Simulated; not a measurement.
## InNi3N (Pm-3m): heat capacity C_V against temperature, fitted and tested on a withheld row

System: InNi3N (Pm-3m), 1 In, 3 Ni and 1 N in the cell. Cell as run: a = 3.819, b = 3.819, c = 3.819 Å, angles 90.0, 90.0, 90.0°, 5 atoms. From the study “InNi3N (Pm-3m): phonons and vibrational spectra”.

Method: DFT PBEsol, scalar-relativistic, plane waves, PAW; PAW set soft_1. Settings shared by all rows: cutoff 420 eV, 12×12×12 k-mesh, 2×2×2 q-mesh, Methfessel-Paxton occupations, smearing width 0.2 eV, PAW set soft 1. This run has no spin polarisation, although Ni can carry a moment. The program's warnings: eigensolver not converged. The q mesh stands for a supercell only 7.6 Å across, so branches between the solved wavevectors are rough. The phonon runs are without spin polarisation, although Ni often carries a moment. A phonon run warned that its eigensolver left some bands unconverged in a pass. These are harmonic frequencies at zero temperature: anharmonic shifts, linewidths and thermal expansion are left out.

Harmonic thermodynamic functions per atom, from the density of states. Interpolated from a 2×2×2 q mesh, rough between the solved points.

Computed values, one withheld:

| temperature (K) | heat capacity C_V (J/mol-atom/K) |
| --- | --- |
| 0 | 0.00 |
| 50 | 5.83 |
| 100 | 13.54 |
| 200 | 19.40 |
| 300 | 21.83 |
| 400 | ? |
| 500 | 23.64 |
| 600 | 24.01 |
| 700 | 24.25 |
| 800 | 24.40 |
| 900 | 24.51 |
| 1000 | 24.59 |

Choose a law, fit it, and give the withheld heat capacity C_V (temperature = 400 K).

**Law.** At high temperature the harmonic heat capacity approaches 3R as C_V = 3R (1 − Θ²/20T² + b/T⁴), a parabola in 1/T², with Θ the second-moment Debye temperature. Only rows above 0.85 × 3R are used. In symbols, C_V = c0 + c1 w + c2 w², w = 10⁴/T², with heat capacity C_V in J/mol-atom/K.

**Fit.** Least squares on 7 rows gives c0 = 24.93, c1 = -34.736 and c2 = 61.5259.

| temperature (K) | w | computed | fit | computed − fit |
| --- | --- | --- | --- | --- |
| 300 | 0.11111 | 21.83 | 21.830 | 0.000 |
| 500 | 0.04 | 23.64 | 23.639 | 0.001 |
| 600 | 0.027778 | 24.01 | 24.013 | -0.003 |
| 700 | 0.020408 | 24.25 | 24.247 | 0.003 |
| 800 | 0.015625 | 24.40 | 24.402 | -0.002 |
| 900 | 0.012346 | 24.51 | 24.511 | -0.001 |
| 1000 | 0.01 | 24.59 | 24.589 | 0.001 |

The intercept, 24.93, stands against 3R = 24.94 J/(mol K). From the linear term, Θ = √(−20 × 10⁴ c1 / c0) = 528 K.

**Prediction.** At temperature = 400 K, w = 0.0625, so the law predicts 22.999 J/mol-atom/K. The computed value is 23.00 J/mol-atom/K, within one unit of its last digit of the prediction. The row lies between fitted rows, so this is an interpolation. The miss is of the size of the rounding of the printed values.

The run (DFPT phonons, PBEsol, InNi3N, 5 atoms, k-mesh 12×12×12, cutoff 420 eV, q-mesh 2×2×2) took 9.7 min on 4 threads of Arm Neoverse V2, shared host.

[Hosts, paths, dates, database ids (printed as entryN), source tags and the programs' standing remarks are cut or masked in the printed files.]
